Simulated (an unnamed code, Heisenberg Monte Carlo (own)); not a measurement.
# MnNiBi2O6: a mean-field model with two kinds of site, by hand

MnNiBi2O6 holds two kinds of magnetic site. Work out the mean-field ordering temperature by hand from the computed couplings, and check the program's value.

Program: the unnamed code. Level of theory: PBEsol with U = 4 eV on Mn d and U = 6 eV on Ni d; plane-wave spin-polarised DFT, collinear, default PAW files, exchange couplings from one run's states. Results are calculated unless marked as measured.

In doubt: couplings from runs with rigid moments are approximate, which bears on exchange couplings and what follows from them.

## (1) Set-up

The structure is monoclinic, space group C2 (No. 5). Conventional cell: a = 9.614 Å, b = 5.509 Å, c = 9.670 Å, α = 90.00°, β = 108.09°, γ = 90.00°. Mn has 6 O at 1.93 to 1.96 Å nearest. Nearest to Ni lie 6 O at 2.07 to 2.10 Å. Nearest to Ni lie 6 O at 2.08 to 2.10 Å. Bi has 6 O at 2.26 to 2.75 Å nearest. Nearest to Bi lie 5 O at 2.27 to 2.68 Å. O has 1 Mn at 1.96 Å and 1 Ni at 2.10 Å and 2 Bi at 2.31 to 2.46 Å nearest. Farther neighbours and most contacts between anions are not listed.

## (2) The couplings

File input.yaml:

```yaml
crystal:
  lattice:
    - [4.807024, -2.754427, 0.0]
    - [4.807024, 2.754427, 0.0]
    - [-3.002412, 0.0, 9.19226]
  atoms:
    - { symbol: Mn, position: [0.749581, 0.746334, 0.250856], spin: 2.9 }
    - { symbol: Mn, position: [0.253666, 0.250419, 0.749144], spin: 2.9 }
    - { symbol: Ni, position: [0.993905, 0.006095, 0.0], spin: 1.7 }
    - { symbol: Ni, position: [0.514328, 0.485672, 0.5], spin: 1.7 }
    - { symbol: Bi, position: [0.83908, 0.890983, 0.625717] }
    - { symbol: Bi, position: [0.109017, 0.16092, 0.374283] }
    - { symbol: Bi, position: [0.670697, 0.595168, 0.876618] }
    - { symbol: Bi, position: [0.404832, 0.329303, 0.123382] }
    - { symbol: O, position: [0.854979, 0.960774, 0.169219] }
    - { symbol: O, position: [0.039226, 0.145021, 0.830781] }
    - { symbol: O, position: [0.641811, 0.531616, 0.329688] }
    - { symbol: O, position: [0.468384, 0.358189, 0.670312] }
    - { symbol: O, position: [0.121981, 0.558897, 0.369509] }
    - { symbol: O, position: [0.441103, 0.878019, 0.630491] }
    - { symbol: O, position: [0.939301, 0.373601, 0.590685] }
    - { symbol: O, position: [0.626399, 0.060699, 0.409315] }
    - { symbol: O, position: [0.868102, 0.430893, 0.093599] }
    - { symbol: O, position: [0.569107, 0.131898, 0.906401] }
    - { symbol: O, position: [0.060742, 0.623239, 0.865932] }
    - { symbol: O, position: [0.376761, 0.939258, 0.134068] }
magnetization:
  spin_polarized: true
kpoints:
  mp_grid: { grid: [8, 8, 4] }
  band_path:
    path:
      - [0.0, 0.0, 0.0]
      - [-0.3408391942, 0.3408391942, 0.0]
      - [-0.6591608058, -0.3408391942, 0.0]
      - [-0.5, -0.5, 0.0]
      - [0.0, 0.0, 0.0]
      - [-0.5, -0.5, 0.5]
      - [-0.6872010593, -0.3127989407, 0.5]
    npoints: 11
hamiltonian:
  xc: pbesol
  hubbard:
    sites:
      - { species: Mn, l: d, u_eff: 4.0, starting_ns: occupation_matrices }
      - { species: Ni, l: d, u_eff: 6.0, starting_ns: occupation_matrices }
    projectors: ortho-atomic
scf:
  occupations: { method: fermi_dirac, width: 0.05 }
  lower_state_search: "off"
output:
  write_bands: true
  eigenstates:
    nscf_kmesh: { grid: [8, 8, 4] }
    top_band: c198
    exchange_couplings: { magnetic: [{ species: Mn }, { species: Ni }] }
checkpoint:
  read: ground.run
```

Launch:

```
$ dft run input.yaml --threads 16 --pin off --max-ram 30720MiB --backend cpu --events-out ev --progress --plain --runs-dir out
```

Numbers of over 12 decimals in the logs are rounded to 6 here.

Log:

```text
[...]
k-point 1 ↑: bands = [... 95 lower, 9.9685, 10.0745, 10.0845, 10.1371, 10.2692, 10.3317, 10.4405, 10.5023, ... 22 higher]
  k-point 2 ↑: bands = [... 95 lower, 9.9535, 10.0825, 10.0842, 10.2717, 10.3054, 10.4333, 10.4367, 10.5153, ... 22 higher]
  k-point 77 ↓: bands = [... 95 lower, 13.6879, 13.7798, 13.8194, 14.0065, 14.0427, 14.0675, 14.1190, 14.2558, ... 22 higher]
Occupation matrices written to <dir>
[key lines of the parts left out:]
SCF converged after 16 iterations
Magnetization: 10.0000 μB (104.0000 up, 94.0000 down)
Free energy (F): -75032.619934 eV
Fermi energy:    11.401250 eV
```

Wall time 63 min (16 threads of Arm Neoverse V2, shared host); peak memory 13 GiB; 17 h of CPU time.

This run about the ferromagnetic state, at constrained moments, gave the couplings below, with E = −Σ J_ij e_i·e_j over ordered pairs of unit vectors. The magnetic atoms fall into two kinds: Mn(A) (Mn1 and Mn2) and Ni(B) (Ni3 and Ni4). For one atom of each kind the table lists the shells whose term z × |J| reaches 10 % of the larger total from either end (a cut chosen so that the result stays within 4 % of the full sum); s is +1 for parallel and −1 for opposed moments in this state.

| from | to | distance (Å) | z | s | J (meV) | z s J (meV) |
| --- | --- | --- | --- | --- | --- | --- |
| Mn(A) | Ni(B) | 3.88 | 1 | +1 | 5.96 | 5.96 |
| Mn(A) | Ni(B) | 3.91 | 1 | +1 | 6.6 | 6.6 |
| Mn(A) | Ni(B) | 3.92 | 1 | +1 | 7.66 | 7.66 |
| Mn(A) | Ni(B) | 3.93 | 1 | +1 | 5.56 | 5.56 |
| Mn(A) | Ni(B) | 3.97 | 1 | +1 | 9.64 | 9.64 |
| Mn(A) | Ni(B) | 4.00 | 1 | +1 | 10.5 | 10.5 |
| Ni(B) | Mn(A) | 3.92 | 2 | +1 | 7.66 | 15.3 |
| Ni(B) | Mn(A) | 3.93 | 2 | +1 | 5.56 | 11.1 |
| Ni(B) | Mn(A) | 3.97 | 2 | +1 | 9.64 | 19.3 |

## (3) The molecular fields

Let m_A and m_B be the thermal means along each atom's own direction. Each pair counts twice, so an atom of kind a feels h_a = 2 Σ_b M_ab m_b, with M_ab the sum of z s J from a to the atoms of kind b. For classical unit spins m_a ≈ h_a/(3 k_BT) near the transition, so order sets in where k_BT = (2/3) λ, with λ the largest eigenvalue of M.

| M (meV) | to Mn(A) | to Ni(B) |
| --- | --- | --- |
| from Mn(A) | 0 | 45.92 |
| from Ni(B) | 45.72 | 0 |

λ = (M_AA + M_BB)/2 + √[((M_AA − M_BB)/2)² + M_AB M_BA] = 0 + √[(0)² + 2099] = 45.8 meV, so T = 2 × 45.82 / (3 × 0.08617) = 354 K. The program, with all shells, gives 353 K.

## (4) What came out

```
largest eigenvalue of M               : 45.8 meV
mean-field temperature by hand        : 354 K
mean-field temperature of the program : 353 K
```

The 2 × 2 matrix gives a mean-field temperature of 354 K, 0.40 % from the program's value. The eigenvector has m_B/m_A = 1.00: just below the transition both kinds order alike. With fluctuations the other estimates are 225 K by Tyablikov, 233 K by Monte Carlo (own code), smoothed heat-capacity peak and 258 K by its susceptibility peak.

What this leaves open: On simple test lattices, Monte Carlo cells of this size put the heat-capacity peak about 5 % under the transition. In sibling runs with other settings (the kind of rotation, the Hubbard U and the functional; 3 of 3 at rigid moments) the mean-field temperature, where this order stays the lowest by its couplings, runs from 373 to 377 K; it is not, or not firmly, in 1 (U = 0). This exercise is set only for crystals whose listed pairs give the program's mean-field value within 4 %, so that agreement is no test of the method. Temperatures are for classical spins of fixed length. The cell is a computed entry of a database, at its computed volume; whether it is the phase that this substance takes at low temperature was not checked, so the results belong to this structure alone. The program's own search for lower states was off in the run that this rests on.

[Logs and program files are shortened in this print: banners, set-up blocks, solver, clock and traceback lines can be left out without a mark of their own.]

[Logs are printed without paths, hosts, clocks, repeated set-up lines and the standing remarks that a program may print on its own settings, such as how far it seeks lower states.]

[Hosts, paths, dates, database ids (printed as entryN), source tags and the programs' standing remarks are cut or masked in the printed files.]

[Where a cell is said to come from a database of computed structures, the database is the Materials Project.]
